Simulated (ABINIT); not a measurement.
# Au (Gold): phonons and their coupling to the electrons, part 4 of 5

Aim: phonons of metallic Au (Gold) and how strongly they couple to the electrons.

ABINIT 10.8.3; DFT PBE, scalar-relativistic, plane waves, PseudoDojo norm-conserving pseudopotentials.

So far. Step 7 (Interpolated phonon bands): All branches are real along the path. Step 8 (Density of states): At 300 K the heat capacity has reached 99 % of the Dulong-Petit value. The relaxed cell has a = 4.155 Å (conventional setting).

The database entry behind the starting cell differs from later determinations by our own check (0.1 to 0.3 % short, probably kX units), so it need not match the best structure at ambient conditions.

## 9. Levels on a dense mesh

The coupling is a sum over pairs of states at the Fermi level and needs a much denser mesh than the density does.

nscf.abi reads:

```
# bands on a dense mesh
iscf -2
getden_filepath "gso_DEN"
tolwfr 1.0d-16
nbdbuf 2
prtwf 1

# basis, mesh and filling
ecut 32.0
ngkpt 36 36 36
nshiftk 1
shiftk 0.0 0.0 0.0
istwfk *1
occopt 7
tsmear 0.01
nband 16
nstep 100
diemac 1000000.0
prtebands 0
prtgsr 0

# cell and atoms
acell 3*1.0 Angstrom
rprim 
    0.0 2.07764838 2.07764838
    2.07764838 0.0 2.07764838
    2.07764838 2.07764838 0.0
ntypat 1
znucl 79
natom 1
typat 1
xred 
    0.0 0.0 0.0
pp_dirpath "./pseudo"
pseudos "Au.upf"
```

The run is started by

```bash
$ OMP_NUM_THREADS=1 mpirun -n 4 abinit nscf.abi > nscf.log
```

Numbers of over 12 decimals in the logs are rounded to 6 here.

nscf.abo, the main output file:

```text
[banners, grids, parts of the stress and lines that vanish by symmetry left out]
- input  file    -> nscf.abi
- output file    -> nscf.abo
- root for input  files -> nscfi
[...]
Symmetries : space group Fm -3 m (#225); Bravais cF (face-center cubic)
[...]
mpw =        1063          nfft =       27000          nkpt =        1240
[...]
== DATASET  1 ==================================================================
[...]
cutoff_energies: {ecut:  32.0, pawecutdg:  -1.0, }
[...]
-outvars: echo values of variables after computation
            acell      1.8897261259E+00  1.8897261259E+00  1.8897261259E+00 Bohr
================================================================================
```

It took 1.9 min on 4 MPI ranks of Arm Neoverse V1, shared host.

## 10. Electron-phonon sums

The double-delta sum over the Fermi surface is done by tetrahedra, which need no width.

eph.abi reads:

```
# electron-phonon driver
optdriver 7
eph_task 1
getwfk_filepath "nscfo_WFK"
getddb_filepath "all_DDB"
getdvdb_filepath "all_DVDB"
ddb_ngqpt 4 4 4
eph_intmeth 2
eph_fsewin 0.15
symdynmat 0
dipdip 0
dipquad 0
quadquad 0
ph_ngqpt 12 12 12
ph_nqshift 1
ph_qshift 0.0 0.0 0.0
ph_intmeth 1
ph_smear 3.0 meV
ph_ndivsm 8
ph_nqpath 3
ph_qpath 
    0.0 0.0 0.0
    0.5 0.0 0.5
    0.625 0.25 0.625
prtphdos 0

# basis, mesh and filling
ecut 32.0
ngkpt 36 36 36
nshiftk 1
shiftk 0.0 0.0 0.0
istwfk *1
occopt 7
tsmear 0.01
nband 16
nstep 100
diemac 1000000.0
prtebands 0
prtgsr 0

# cell and atoms
acell 3*1.0 Angstrom
rprim 
    0.0 2.07764838 2.07764838
    2.07764838 0.0 2.07764838
    2.07764838 2.07764838 0.0
ntypat 1
znucl 79
natom 1
typat 1
xred 
    0.0 0.0 0.0
pp_dirpath "./pseudo"
pseudos "Au.upf"
```

The run is started by

```bash
$ mrgdv merge all_DVDB dfpt_gammao_POT1 dfpt_qo_DS1_POT1 dfpt_qo_DS1_POT2 dfpt_qo_DS2_POT1 dfpt_qo_DS2_POT2 dfpt_qo_DS3_POT1 dfpt_qo_DS4_POT1 dfpt_qo_DS4_POT2 dfpt_qo_DS4_POT3 dfpt_qo_DS5_POT1 dfpt_qo_DS5_POT3 dfpt_qo_DS6_POT1 dfpt_qo_DS7_POT1 dfpt_qo_DS7_POT2
$ OMP_NUM_THREADS=1 mpirun -n 4 abinit eph.abi > eph.log
```

eph.abo, the main output file:

```text
[banners, grids, parts of the stress and lines that vanish by symmetry left out]
- input  file    -> eph.abi
- output file    -> eph.abo
- root for input  files -> ephi
- root for output files -> epho

 Symmetries : space group Fm -3 m (#225); Bravais cF (face-center cubic)
================================================================================
 Values of the parameters that define the memory need of the present run
     intxc =       0    ionmov =       0      iscf =       7    lmnmax =       7
     lnmax =       7     mgfft =      30  mpssoang =       4    mqgrid =    3001
     natom =       1  nloc_mem =       1    nspden =       1   nspinor =       1
    nsppol =       1      nsym =      48    n1xccc =    2501    ntypat =       1
    occopt =       7   xclevel =       2
-    mband =          16        mffmem =           1         mkmem =         310
       mpw =        1063          nfft =       27000          nkpt =        1240
================================================================================
================================================================================

--------------------------------------------------------------------------------
------------- Echo of variables that govern the present computation ------------
--------------------------------------------------------------------------------
-
- outvars: echo of selected default values
-   iomode0 =  0 , fftalg0 =312 , wfoptalg0 =  0
-
- outvars: echo of global parameters not present in the input file
-  max_nthreads =    1
-
 -outvars: echo values of preprocessed input variables --------
            acell      1.8897261259E+00  1.8897261259E+00  1.8897261259E+00 Bohr
              amu      1.96966540E+02
        ddb_ngqpt        4    4    4
           dipdip           0
          dipquad           0
             ecut      3.20000000E+01 Hartree
       eph_fsewin      1.50000000E-01 Hartree
-          fftalg         312
           istwfk        1    0    0    0    0    0    0    0    0    0
                         0    0    0    0    0    0    0    0    1    0
                         0    0    0    0    0    0    0    0    0    0
                         0    0    0    0    0    0    0    0    0    0
                         0    0    0    0    0    0    0    0    0    0
                       outvar_i_n : Printing only first  50 k-points.
              ixc     -101130
              kpt      0.00000000E+00  0.00000000E+00  0.00000000E+00
                       2.77777778E-02  0.00000000E+00  0.00000000E+00
                       5.55555556E-02  0.00000000E+00  0.00000000E+00
                       8.33333333E-02  0.00000000E+00  0.00000000E+00
                       [...]
                       outvar_i_n : Printing only first  50 k-points.
         kptrlatt       36    0    0      0   36    0      0    0   36
          kptrlen      1.99888779E+02
P           mkmem         310
            natom           1
            nband          16
            ngfft          30      30      30
             nkpt        1240
            nstep         100
             nsym          48
           ntypat           1
              occ      2.000000  2.000000  2.000000  2.000000  2.000000  2.000000
                       2.000000  2.000000  2.000000  1.000000  0.000000  0.000000
                       0.000000  0.000000  0.000000  0.000000
                       2.000000  2.000000  2.000000  2.000000  2.000000  2.000000
                       [...]
                       prtocc : prtvol=0, do not print more k-points.
           occopt           7
        optdriver           7
       ph_intmeth        1
        ph_ndivsm           8
         ph_ngqpt       12   12   12
        ph_nqpath           3
         ph_smear      1.10247967E-04 Hartree
        prtebands           0
           prtgsr           0
         prtphdos           0
         quadquad           0
            rprim      0.0000000000E+00  2.0776483800E+00  2.0776483800E+00
                       2.0776483800E+00  0.0000000000E+00  2.0776483800E+00
                       2.0776483800E+00  2.0776483800E+00  0.0000000000E+00
          spgroup         225
        symdynmat        0
           symrel      1  0  0   0  1  0   0  0  1      -1  0  0   0 -1  0   0  0 -1
                       0 -1  1   0 -1  0   1 -1  0       0  1 -1   0  1  0  -1  1  0
                      -1  0  0  -1  0  1  -1  1  0       1  0  0   1  0 -1   1 -1  0
                       0  1 -1   1  0 -1   0  0 -1       0 -1  1  -1  0  1   0  0  1
                       [...]
            typat      1
              wtk        0.00002    0.00017    0.00017    0.00017    0.00017    0.00017
                         0.00017    0.00017    0.00017    0.00017    0.00017    0.00017
                         0.00017    0.00017    0.00017    0.00017    0.00017    0.00017
                         0.00009    0.00013    0.00051    0.00051    0.00051    0.00051
                       [...]
                       outvars : Printing only first  50 k-points.
            znucl       79.00000

================================================================================

 chkinp: Checking input parameters for consistency.

================================================================================
== DATASET  1 ==================================================================
-   mpi_nproc: 4, omp_nthreads: 1 (-1 if OMP is not activated)

--- !DatasetInfo
iteration_state: {dtset: 1, }
dimensions: {natom: 1, nkpt: 1240, mband: 16, nsppol: 1, nspinor: 1, nspden: 1, mpw: 1063, }
cutoff_energies: {ecut:  32.0, pawecutdg:  -1.0, }
electrons: {nelect:   1.90000000E+01, charge:   0.00000000E+00, occopt:   7.00000000E+00, tsmear:   1.00000000E-02, }
meta: {optdriver: 7, eph_task: 1, }
...

 mkfilename: getwfk from: nscfo_WFK

 mkfilename: getddb from: all_DDB

 mkfilename: getdvdb from: all_DVDB

- Reading GS states from WFK file: nscfo_WFK
- Reading DDB from file: all_DDB
- Reading DVDB from file: all_DVDB

  ==== Info on the Cryst% object ====
 Real(R)+Recip(G) space primitive vectors, cartesian coordinates (Bohr,Bohr^-1):
 R(1)=  0.0000000  3.9261864  3.9261864  G(1)= -0.1273500  0.1273500  0.1273500
 R(2)=  3.9261864  0.0000000  3.9261864  G(2)=  0.1273500 -0.1273500  0.1273500
 R(3)=  3.9261864  3.9261864  0.0000000  G(3)=  0.1273500  0.1273500 -0.1273500
 Unit cell volume ucvol=  1.2104386E+02 bohr^3
 Angles (23,13,12)=  6.00000000E+01  6.00000000E+01  6.00000000E+01 degrees
 Time-reversal symmetry is present
 Reduced atomic positions [iatom, xred, symbol]:
    1)    0.0000000  0.0000000  0.0000000  Au

 DDB file with 8 blocks has been read.
- Cannot find dielectric tensor and Born effective charges in DDB file: all_DDB
 Values initialized with zeros.
- Cannot find quadrupole tensor in DDB file: all_DDB
 Values initialized with zeros.
       Homogeneous q point set in the B.Z.
 Grid q points  :       64
  1)   0.00000000E+00  0.00000000E+00  0.00000000E+00
  2)   2.50000000E-01  0.00000000E+00  0.00000000E+00
  3)   5.00000000E-01  0.00000000E+00  0.00000000E+00
  4)  -2.50000000E-01  0.00000000E+00  0.00000000E+00
  5)   0.00000000E+00  2.50000000E-01  0.00000000E+00
  6)   2.50000000E-01  2.50000000E-01  0.00000000E+00
  7)   5.00000000E-01  2.50000000E-01  0.00000000E+00
  8)  -2.50000000E-01  2.50000000E-01  0.00000000E+00
  9)   0.00000000E+00  5.00000000E-01  0.00000000E+00
 10)   2.50000000E-01  5.00000000E-01  0.00000000E+00
 11)   5.00000000E-01  5.00000000E-01  0.00000000E+00
 12)  -2.50000000E-01  5.00000000E-01  0.00000000E+00
 13)   0.00000000E+00 -2.50000000E-01  0.00000000E+00
 14)   2.50000000E-01 -2.50000000E-01  0.00000000E+00
[...]
58)   2.50000000E-01  5.00000000E-01 -2.50000000E-01
 59)   5.00000000E-01  5.00000000E-01 -2.50000000E-01
 60)  -2.50000000E-01  5.00000000E-01 -2.50000000E-01
 61)   0.00000000E+00 -2.50000000E-01 -2.50000000E-01
 62)   2.50000000E-01 -2.50000000E-01 -2.50000000E-01
 63)   5.00000000E-01 -2.50000000E-01 -2.50000000E-01
 64)  -2.50000000E-01 -2.50000000E-01 -2.50000000E-01

 The interatomic forces have been obtained

--- Pseudopotential description ------------------------------------------------
- pspini: atom type   1  psp file is ./pseudo/Au.upf

   6.12448423E+02                                ecore*ucvol(ha*bohr**3)
--------------------------------------------------------------------------------

 Linear tetrahedron method.
 Mesh step:  10.0 (meV) with npts: 14672
 From emin: ***** to emax:  44.0 (eV)
 Number of k-points in the IBZ: 1240
 Fermi level:   1.20849666E+01 (eV)
 Total electron DOS at Fermi level in states/eV:   2.93782005E-01
 Total number of electrons at eF:   19.0

- Writing electron DOS to file: epho_EDOS

 ==== Fermi surface info ====
 FS integration done with tetrahedron method
 Total number of k-points in the full mesh: 46656
 For spin: 1
    Number of BZ k-points close to the Fermi surface: 46656 [100.0 %]
    Maximum number of bands crossing the Fermi level: 5
    min band: 7
    Max band: 11

 q-point =    0.000000E+00    0.000000E+00    0.000000E+00
 Mode number    Frequency (Ha)  Linewidth (Ha)  Lambda(q,n)
    1        0.000000E+00    0.000000E+00    0.000000E+00
    2        0.000000E+00    0.000000E+00    0.000000E+00
    3        0.000000E+00    0.000000E+00    0.000000E+00

 q-point =    2.500000E-01    0.000000E+00    0.000000E+00
 Mode number    Frequency (Ha)  Linewidth (Ha)  Lambda(q,n)
    1        1.529249E-04    3.034787E-08    5.167094E-02
    2        1.529249E-04    3.034790E-08    5.167098E-02
    3        4.289394E-04    2.063864E-07    4.466461E-02

 q-point =    5.000000E-01    0.000000E+00    0.000000E+00
 Mode number    Frequency (Ha)  Linewidth (Ha)  Lambda(q,n)
    1        2.449938E-04    4.826190E-08    3.201611E-02
    2        2.449938E-04    4.826189E-08    3.201611E-02
    3        6.315214E-04    2.999849E-07    2.995005E-02

 q-point =    2.500000E-01    2.500000E-01    0.000000E+00
 Mode number    Frequency (Ha)  Linewidth (Ha)  Lambda(q,n)
    1        2.227634E-04    3.651854E-08    2.930218E-02
    2        2.227634E-04    3.651854E-08    2.930218E-02
    3        4.514058E-04    4.664930E-06    9.115598E-01

 q-point =    5.000000E-01    2.500000E-01    0.000000E+00
 Mode number    Frequency (Ha)  Linewidth (Ha)  Lambda(q,n)
    1        2.861380E-04    1.554933E-07    7.561966E-02
[...]
q-point =   -2.500000E-01    2.500000E-01    0.000000E+00
 Mode number    Frequency (Ha)  Linewidth (Ha)  Lambda(q,n)
[...]
3        5.250965E-04    3.211423E-07    4.637603E-02

 q-point =    5.000000E-01    5.000000E-01    0.000000E+00
 Mode number    Frequency (Ha)  Linewidth (Ha)  Lambda(q,n)
    1        3.488843E-04    1.713122E-08    5.604023E-03
    2        3.488843E-04    1.713122E-08    5.604023E-03
    3        6.098435E-04    4.212377E-07    4.509877E-02

 q-point =   -2.500000E-01    5.000000E-01    2.500000E-01
 Mode number    Frequency (Ha)  Linewidth (Ha)  Lambda(q,n)
    1        3.312739E-04    4.642008E-07    1.684247E-01
    2        4.742327E-04    3.801823E-07    6.731054E-02
    3        4.742327E-04    3.801806E-07    6.731024E-02

 lambda=   0.2528

== END DATASET(S) ==============================================================
================================================================================

 -outvars: echo values of variables after computation
            acell      1.8897261259E+00  1.8897261259E+00  1.8897261259E+00 Bohr
           etotal      0.0000000000E+00
            fcart      0.0000000000E+00  0.0000000000E+00  0.0000000000E+00
           strten      0.0000000000E+00  0.0000000000E+00  0.0000000000E+00
================================================================================
```

Run time: 4 min. Hardware: 4 MPI ranks; 16 min of CPU time.

Read from the output:

* electron-phonon coupling constant: 0.2528
* density of states at the Fermi level: 0.2938 states/eV/cell
* logarithmic mean frequency weighted by the coupling: 117.6 K

Couplings of single modes at the solved wavevectors; frequencies and widths converted from Hartree. Mode couplings:

| q (fractions) | mode | frequency (cm⁻¹) | lambda | linewidth (GHz) |
| --- | --- | --- | --- | --- |
| 0.25 0 0 | 1 | 33.6 | 0.0517 | 0.2 |
| 0.25 0 0 | 2 | 33.6 | 0.0517 | 0.2 |
| 0.25 0 0 | 3 | 94.1 | 0.0447 | 1.36 |
| 0.5 0 0 | 1 | 53.8 | 0.032 | 0.32 |
| 0.5 0 0 | 2 | 53.8 | 0.032 | 0.32 |
| 0.5 0 0 | 3 | 138.6 | 0.03 | 1.97 |
| 0.25 0.25 0 | 1 | 48.9 | 0.0293 | 0.24 |
| 0.25 0.25 0 | 2 | 48.9 | 0.0293 | 0.24 |
| 0.25 0.25 0 | 3 | 99.1 | 0.9116 | 30.69 |
| 0.5 0.25 0 | 1 | 62.8 | 0.0756 | 1.02 |
| 0.5 0.25 0 | 2 | 75.7 | 0.1119 | 2.2 |
| 0.5 0.25 0 | 3 | 123.4 | 0.0273 | 1.43 |
| -0.25 0.25 0 | 1 | 49.2 | 4.00e-4 | 0 |
| -0.25 0.25 0 | 2 | 76.9 | 0.0911 | 1.85 |
| -0.25 0.25 0 | 3 | 115.2 | 0.0464 | 2.11 |
| 0.5 0.5 0 | 1 | 76.6 | 0.0056 | 0.11 |
| 0.5 0.5 0 | 2 | 76.6 | 0.0056 | 0.11 |
| 0.5 0.5 0 | 3 | 133.8 | 0.0451 | 2.77 |
| -0.25 0.5 0.25 | 1 | 72.7 | 0.1684 | 3.05 |
| -0.25 0.5 0.25 | 2 | 104.1 | 0.0673 | 2.5 |
| -0.25 0.5 0.25 | 3 | 104.1 | 0.0673 | 2.5 |

ω_log is not in the output file: it is worked out here from the mode couplings with the weights of the stars. The run also writes an interpolated α²F; it is smeared by 3 meV, which distorts soft spectra, and is not used here.

λ sums to 0.25 on the q mesh, where the acoustic modes at Γ count as zero; the strongest single coupling, 0.91, is that of mode 3 at q = (0.25 0.25 0) (the Gaussian sums give totals of 0.19 and 0.19), a spike that the Gaussian sums don't show.

(Part 4 of 5 ends here.)

[Host names and launcher messages were left out of these logs when they were recorded.]

[Logs are printed without paths, hosts, clocks, repeated set-up lines and the standing remarks that a program may print on its own settings, such as how far it seeks lower states.]

[Hosts, paths, dates, database ids (printed as entryN), source tags and the programs' standing remarks are cut or masked in the printed files.]
